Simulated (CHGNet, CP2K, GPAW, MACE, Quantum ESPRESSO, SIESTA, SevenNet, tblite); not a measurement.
# CP2K runs on MgAl2C2 (P-3m1) (90 atoms)

How do the settings of CP2K change the result for MgAl2C2 (P-3m1) (90 atoms)? A plane-wave run serves as the yardstick.

Program: CP2K 2026.2. Level of theory: the method is named at each step. Results are calculated unless marked as measured.

## 1. The structure

The cell holds 90 atoms: 18 Mg, 36 Al and 36 C. Cell: a = 10.131 Å, b = 10.131 Å, c = 11.634 Å, α = 90.0°, β = 90.0°, γ = 120.0°. It derives from MgAl2C2 (P-3m1), repeated 3×3×2. MgAl2C2, space group P-3m1, structure from the Crystallography Open Database, 3 x 3 x 2 conventional cells; every coordinate displaced by a Gaussian of 0.01 Å. Then every atom was moved at random, 0.05 Å r.m.s. a Cartesian component.

The yardstick, on the same geometry:

```
method                                           : Kohn-Sham DFT, PBE, SSSP efficiency 1.3.0 pseudopotentials, plane waves (Quantum ESPRESSO 7.5); sssp-pbe-1.3.0-efficiency, cutoffs 45/360 Ry, Γ point
r.m.s. force component                           : 1.396 eV/Å
longest force                                    : 4.979 eV/Å
pressure                                         : 3.657 GPa
gap (highest filled to lowest empty level) : 1.814 eV
time                                             : 2.2 min on 4 MPI ranks of Arm Neoverse V2, shared host
CPU time                                         : 8.9 min
```

## 2. PBE, DZVP-UZH, 1200/50 Ry, diagonalisation

Method: Kohn-Sham DFT, PBE, GTH-PBE pseudopotentials, Gaussian and plane waves, DZVP-MOLOPT (UZH set), diagonalisation.

File input.inp:

```
&GLOBAL
  PROJECT cell
  RUN_TYPE ENERGY_FORCE
  PRINT_LEVEL LOW
&END GLOBAL
&FORCE_EVAL
  METHOD QS
  STRESS_TENSOR ANALYTICAL
  &DFT
    BASIS_SET_FILE_NAME BASIS_MOLOPT_UZH
    POTENTIAL_FILE_NAME POTENTIAL_UZH
    &MGRID
      CUTOFF 1200
      REL_CUTOFF 50
      NGRIDS 5
    &END MGRID
    &QS
      EPS_DEFAULT 1.0E-12
    &END QS
    &SCF
      SCF_GUESS ATOMIC
      EPS_SCF 5.0E-06
      MAX_SCF 200
      ADDED_MOS 44
      &DIAGONALIZATION
        ALGORITHM STANDARD
      &END DIAGONALIZATION
      &SMEAR ON
        METHOD FERMI_DIRAC
        ELECTRONIC_TEMPERATURE [K] 580
      &END SMEAR
      &MIXING
        METHOD BROYDEN_MIXING
        ALPHA 0.15
        NBROYDEN 12
      &END MIXING
      &PRINT
        &RESTART OFF
        &END RESTART
      &END PRINT
    &END SCF
    &XC
      &XC_FUNCTIONAL PBE
      &END XC_FUNCTIONAL
    &END XC
    &PRINT
      &MULLIKEN ON
      &END MULLIKEN
      &HIRSHFELD ON
        SHAPE_FUNCTION DENSITY
      &END HIRSHFELD
      &MO ON
        EIGENVALUES T
        OCCUPATION_NUMBERS T
        MO_INDEX_RANGE 205 228
        &EACH
          QS_SCF 0
        &END EACH
        ADD_LAST NUMERIC
      &END MO
    &END PRINT
  &END DFT
  &SUBSYS
    &CELL
      A 10.13100 0.00000 0.00000
      B -5.06550 8.77370 0.00000
      C 0.00000 0.00000 11.63400
    &END CELL
    &COORD
      Mg -5.02766 8.73115 0.01384
      Al 0.05896 1.92513 2.14799
      Al 1.75352 1.01994 3.69368
      C -0.00957 1.89766 4.36054
      C 1.61144 1.02266 1.47833
      Mg 10.06540 0.05273 5.76779
      Al -0.05886 1.97584 7.98372
      Al 1.65844 1.00459 9.41796
      C 0.00426 1.93267 10.19697
      C 1.72723 0.86842 7.37526
      Mg 8.44819 2.91313 11.59526
      Al -1.65662 4.84256 2.06294
      Al -0.01459 3.84499 3.62062
      C -1.60637 4.83168 4.32494
      C -0.02811 3.85385 1.54907
      Mg -1.62066 2.93200 5.86621
      Al -1.60546 4.88116 7.99500
      Al 0.03070 3.75795 9.42447
      C -1.69289 4.95275 9.97569
      C -0.02011 3.88052 7.33652
      Mg -3.36228 5.91751 0.06608
      Al -3.43578 7.89466 2.25141
      Al -1.68630 6.81857 3.57920
      C -3.34247 7.81640 4.33297
      C -1.68858 6.94131 1.51998
      Mg -3.32059 5.82547 5.74941
      Al -3.33923 7.76692 8.04107
      Al -1.76821 6.83866 9.42645
      C -3.39601 7.80315 10.21267
      C -1.61336 6.78295 7.44529
      Mg 3.36273 0.00851 11.61399
      Al 3.33062 1.88907 2.16532
      Al 5.13753 0.92299 3.64109
      C 3.35898 1.96171 4.30563
      C 5.05973 0.96441 1.62504
      Mg 3.30058 0.10020 5.85981
      Al 3.35665 1.90907 7.97325
      Al 5.12725 0.98046 9.40167
      C 3.27864 1.97242 10.05783
      C 5.05284 1.00529 7.38270
      Mg 1.66326 2.88260 11.61329
      Al 1.62648 4.90090 2.08260
      Al 3.33705 3.86955 3.65436
      C 1.68620 4.91468 4.30458
      C 3.40711 3.93527 1.60247
      Mg 1.66802 2.94191 5.79920
      Al 1.71903 4.92380 7.95068
      Al 3.31547 3.89851 9.46310
      C 1.73443 4.79606 10.16951
      C 3.36461 3.92816 7.36013
      Mg -0.03090 5.85750 11.52441
      Al 0.06271 7.76630 2.11436
      Al 1.78108 6.78549 3.57350
      C 0.07730 7.85632 4.33227
      C 1.65444 6.80427 1.50032
      Mg 0.06854 5.81670 5.72625
[... 30 atom lines left out ...]
      Al 3.37621 7.82711 8.03607
      Al 5.05233 6.85437 9.47252
      C 3.44667 7.85457 10.00466
      C 5.10192 6.85533 7.34745
    &END COORD
    &KIND Mg
      BASIS_SET DZVP-MOLOPT-PBE-GTH-q10
      POTENTIAL GTH-PBE-q10
    &END KIND
    &KIND Al
      BASIS_SET DZVP-MOLOPT-PBE-GTH-q3
      POTENTIAL GTH-PBE-q3
    &END KIND
    &KIND C
      BASIS_SET DZVP-MOLOPT-PBE-GTH-q4
      POTENTIAL GTH-PBE-q4
    &END KIND
  &END SUBSYS
  &PRINT
    &FORCES ON
    &END FORCES
    &STRESS_TENSOR ON
    &END STRESS_TENSOR
  &END PRINT
&END FORCE_EVAL
```

On the command line:

```sh
OMP_NUM_THREADS=2 cp2k.psmp -i input.inp > output.txt
```

Numbers of over 12 decimals in the logs are rounded to 6 here.

The log of the run:

```text
CP2K| version string:                                       CP2K version 2026.2
 CP2K| Input file name                                                 input.inp
 GLOBAL| Basis set file name                                    BASIS_MOLOPT_UZH
 GLOBAL| Potential file name                                       POTENTIAL_UZH
 GLOBAL| Run type                                                   ENERGY_FORCE
 GLOBAL| Total number of message passing processes                             1
 GLOBAL| Number of threads for this process                                    2
 TOTAL NUMBERS AND MAXIMUM NUMBERS
  Total number of            - Atomic kinds:                                   3
                             - Atoms:                                         90
                             - Shell sets:                                    90
                             - Shells:                                       450
                             - Primitive Cartesian functions:                450
                             - Cartesian basis functions:                   1170
                             - Spherical basis functions:                   1098
  Maximum angular momentum of- Orbital basis functions:                        2
                             - Local part of the GTH pseudopotential:          2
                             - Non-local part of the GTH pseudopotential:      2
 SCF PARAMETERS         Density guess:                                    ATOMIC
                        max_scf:                                             200
                        eps_scf:                                        5.00E-06
                        added MOs                                        44    0
                        Mixing method:                            BROYDEN_MIXING
                                                charge density mixing in g-space
                        Smear method:                                FERMI_DIRAC
                        Electronic temperature [K]:                        580.0
                        Electronic temperature [a.u.]:                  1.84E-03
                        Accuracy threshold:                             1.00E-10
 Extrapolation method: initial_guess
 Number of electrons:                                                        432
 Number of occupied orbitals:                                                216
 Number of molecular orbitals:                                               260
 Number of orbital functions:                                               1098
 Number of independent orbital functions:                                   1098
 SCF WAVEFUNCTION OPTIMIZATION
  Step     Update method      Convergence         Total energy    Change
     1 NoMix/Diag. 0.15E+00     1.79504791     -1431.5146720300 -1.43E+03
     2 Broy./Diag. 0.15E+00     0.09923405     -1393.1345091966  3.84E+01
     3 Broy./Diag. 0.15E+00     0.18227562     -1408.1940793464 -1.51E+01
     4 Broy./Diag. 0.15E+00     0.02858192     -1421.1581525493 -1.30E+01
[...]
14 Broy./Diag. 0.15E+00     0.00000875     -1418.6612615370 -3.44E-06
    15 Broy./Diag. 0.15E+00     0.00000372     -1418.6613401883 -7.87E-05
  *** SCF run converged in    15 steps ***
  Electronic density on regular grids:       -431.9999999996        0.0000000004
  Core density on regular grids:              431.9999999995       -0.0000000005
  Total charge density on r-space grids:       -0.0000000001
  Total charge density g-space grids:          -0.0000000001
  Overlap energy of the core charge distribution:               5.46031e-09
  Self energy of the core charge distribution:              -3318.257851
  Core Hamiltonian energy:                                    973.968964
  Hartree energy:                                            1175.349500
  Exchange-correlation energy:                               -249.721953
  Electronic entropic energy:                                  -4.71928e-09
  Fermi energy:                                                 0.313054
  Total energy:                                             -1418.661340
  Total energy (extrapolated to T->0):                      -1418.661340
 MO| EIGENVALUES AND OCCUPATION NUMBERS
 MO|
 MO|  Index      Eigenvalue [a.u.]        Eigenvalue [eV]             Occupation
 MO|    205               0.250798               6.824553               2.000000
 MO|    206               0.255100               6.941637               2.000000
 MO|    207               0.255520               6.953060               2.000000
[...]
MO|    227               0.380505              10.354076               0.000000
 MO|    228               0.381620              10.384417               0.000000
 MO| Sum:                                                             432.000000
 MO| E(Fermi):            0.313054 a.u.          8.518622 eV
 !-----------------------------------------------------------------------------!
                     Mulliken Population Analysis
 #  Atom  Element  Kind  Atomic population                           Net charge
       1     Mg       1          9.123016                              0.876984
       2     Al       2          2.731109                              0.268891
       3     Al       2          2.789562                              0.210438
[...]
89     C        3          4.698460                             -0.698460
      90     C        3          4.685451                             -0.685451
 # Total charge                            432.000000                  0.000000
 !-----------------------------------------------------------------------------!
 !-----------------------------------------------------------------------------!
                           Hirshfeld Charges
  #Atom  Element  Kind  Ref Charge     Population                    Net charge
      1       Mg     1      10.000          9.615                         0.385
      2       Al     2       3.000          2.808                         0.192
      3       Al     2       3.000          2.825                         0.175
[...]
89       C      3       4.000          4.387                        -0.387
     90       C      3       4.000          4.381                        -0.381
  Total Charge                                                           -0.000
 !-----------------------------------------------------------------------------!
 ENERGY| Total FORCE_EVAL ( QS ) energy [hartree]          -1418.661442
 FORCES| Atomic forces [hartree/bohr]
 FORCES|   Atom     x               y               z               |f|
 FORCES|      1 -1.42060890E-02  3.68180126E-03 -2.14126739E-02   2.59590298E-02
 FORCES|      2 -3.23327831E-02 -7.96727413E-03 -3.75779820E-02   5.02094717E-02
 FORCES|      3 -2.39641937E-02 -4.45780095E-03  6.09322275E-02   6.56269070E-02
[...]
FORCES|     89 -2.55007195E-02 -3.50412666E-03 -1.10285316E-02   2.80034660E-02
 FORCES|     90 -9.42424435E-03 -4.02364398E-03  3.65824639E-02   3.79905615E-02
 FORCES| Sum    -1.29727361E-02 -1.26358941E-02 -2.12468234E-02
 FORCES| Total atomic force                                       2.79174713E-02
 STRESS| Analytical stress tensor [bar]
 STRESS|                        x                   y                   z
 STRESS|      x        5.14092668166E+04  -1.11691000584E+03  -2.90056018833E+03
 STRESS|      y       -1.11691000584E+03   5.56328616943E+04   2.58346159237E+03
 STRESS|      z       -2.90056018833E+03   2.58346159237E+03   5.71213969130E+03
 STRESS| 1/3 Trace                                             3.75847560674E+04
```

Banners, paths, timers and routine set-up lines are dropped from the logs unmarked, and long logs keep their key lines alone; longer cuts are marked.

Numbers from this run, and their distance from the reference:

| Item | Value |
| --- | --- |
| r.m.s. force component | 1.414 eV/Å |
| r.m.s. difference of force components | 203.1 meV/Å |
| longest difference of force vectors | 999.3 meV/Å |
| force difference over r.m.s. force | 14.55 % |
| slope of forces against the reference's | 1.002 |
| correlation of force components | 0.9896 |
| gap (highest filled to lowest empty level) | 1.773 eV |
| gap difference | -0.0414 eV |
| pressure | 3.759 GPa |
| pressure difference | 0.1015 GPa |

Length of the force difference by element (eV/Å):

| element | atoms | mean | most |
| --- | --- | --- | --- |
| Al | 36 | 0.081 | 0.14 |
| C | 36 | 0.30 | 0.33 |
| Mg | 18 | 0.61 | 1.00 |

Levels nearest the highest filled one (eV from it): -0.80, -0.68, -0.67, -0.64, -0.54, -0.50, -0.49, -0.46, -0.15, -0.13, 0.00, 0.00, 1.77, 1.82, 2.30, 2.40, 2.49, 2.52, 2.58, 2.61, 2.65, 2.71, 2.73, 2.76.

A closer look about Al83, which bears the longest force: 11 atoms, nearest first, numbered in the order of the input, with positions taken from that point.

| atom | x | y | z | distance (Å) | bonds | Hirshfeld charge (e) | Fx | Fy | Fz (eV/Å) |
| --- | --- | --- | --- | --- | --- | --- | --- | --- | --- |
| Al83 | 0.00 | 0.00 | 0.00 | 0.00 | 4 | 0.19 | 0.02 | -1.83 | 4.54 |
| C84 | -1.68 | 0.87 | 0.74 | 2.03 | 7 | -0.38 | 0.21 | 0.08 | -2.36 |
| C85 | 0.06 | -0.13 | -2.05 | 2.05 | 7 | -0.38 | -0.58 | 1.27 | 1.17 |
| C24 | 1.72 | 0.91 | 0.74 | 2.08 | 7 | -0.37 | -0.24 | 0.10 | -2.25 |
| C74 | 0.04 | -2.12 | 0.76 | 2.25 | 7 | -0.39 | -0.35 | 1.30 | -2.02 |
| Al22 | 1.63 | 0.99 | -1.34 | 2.33 | 4 | 0.19 | 1.28 | -0.39 | -3.58 |
| Al82 | -1.66 | 0.84 | -1.46 | 2.36 | 4 | 0.19 | -0.23 | 0.48 | -2.67 |
| Al72 | 0.06 | -1.98 | -1.45 | 2.46 | 4 | 0.19 | -0.93 | -1.18 | -0.85 |
| Mg6 | -0.06 | 1.92 | 2.17 | 2.90 | 6 | 0.38 | 0.22 | -0.86 | 0.39 |
| Mg26 | 1.75 | -1.08 | 2.15 | 2.98 | 6 | 0.39 | -0.32 | 0.03 | 0.29 |
| Mg86 | -1.75 | -1.02 | 2.26 | 3.04 | 6 | 0.38 | 0.38 | -0.14 | -1.16 |

Forces lie 15 % from the reference's.

The forces add up to 1.4 eV/Å instead of zero, usually a sign of too coarse a grid.

[end of part 1 of 2]

[Also dropped from logs without a mark: logging warnings of Python, and SIESTA's first energy breakdown and zero terms.]

[Logs are printed without paths, hosts, clocks, repeated set-up lines and the standing remarks that a program may print on its own settings, such as how far it seeks lower states.]

[Hosts, paths, dates, database ids (printed as entryN), source tags and the programs' standing remarks are cut or masked in the printed files.]
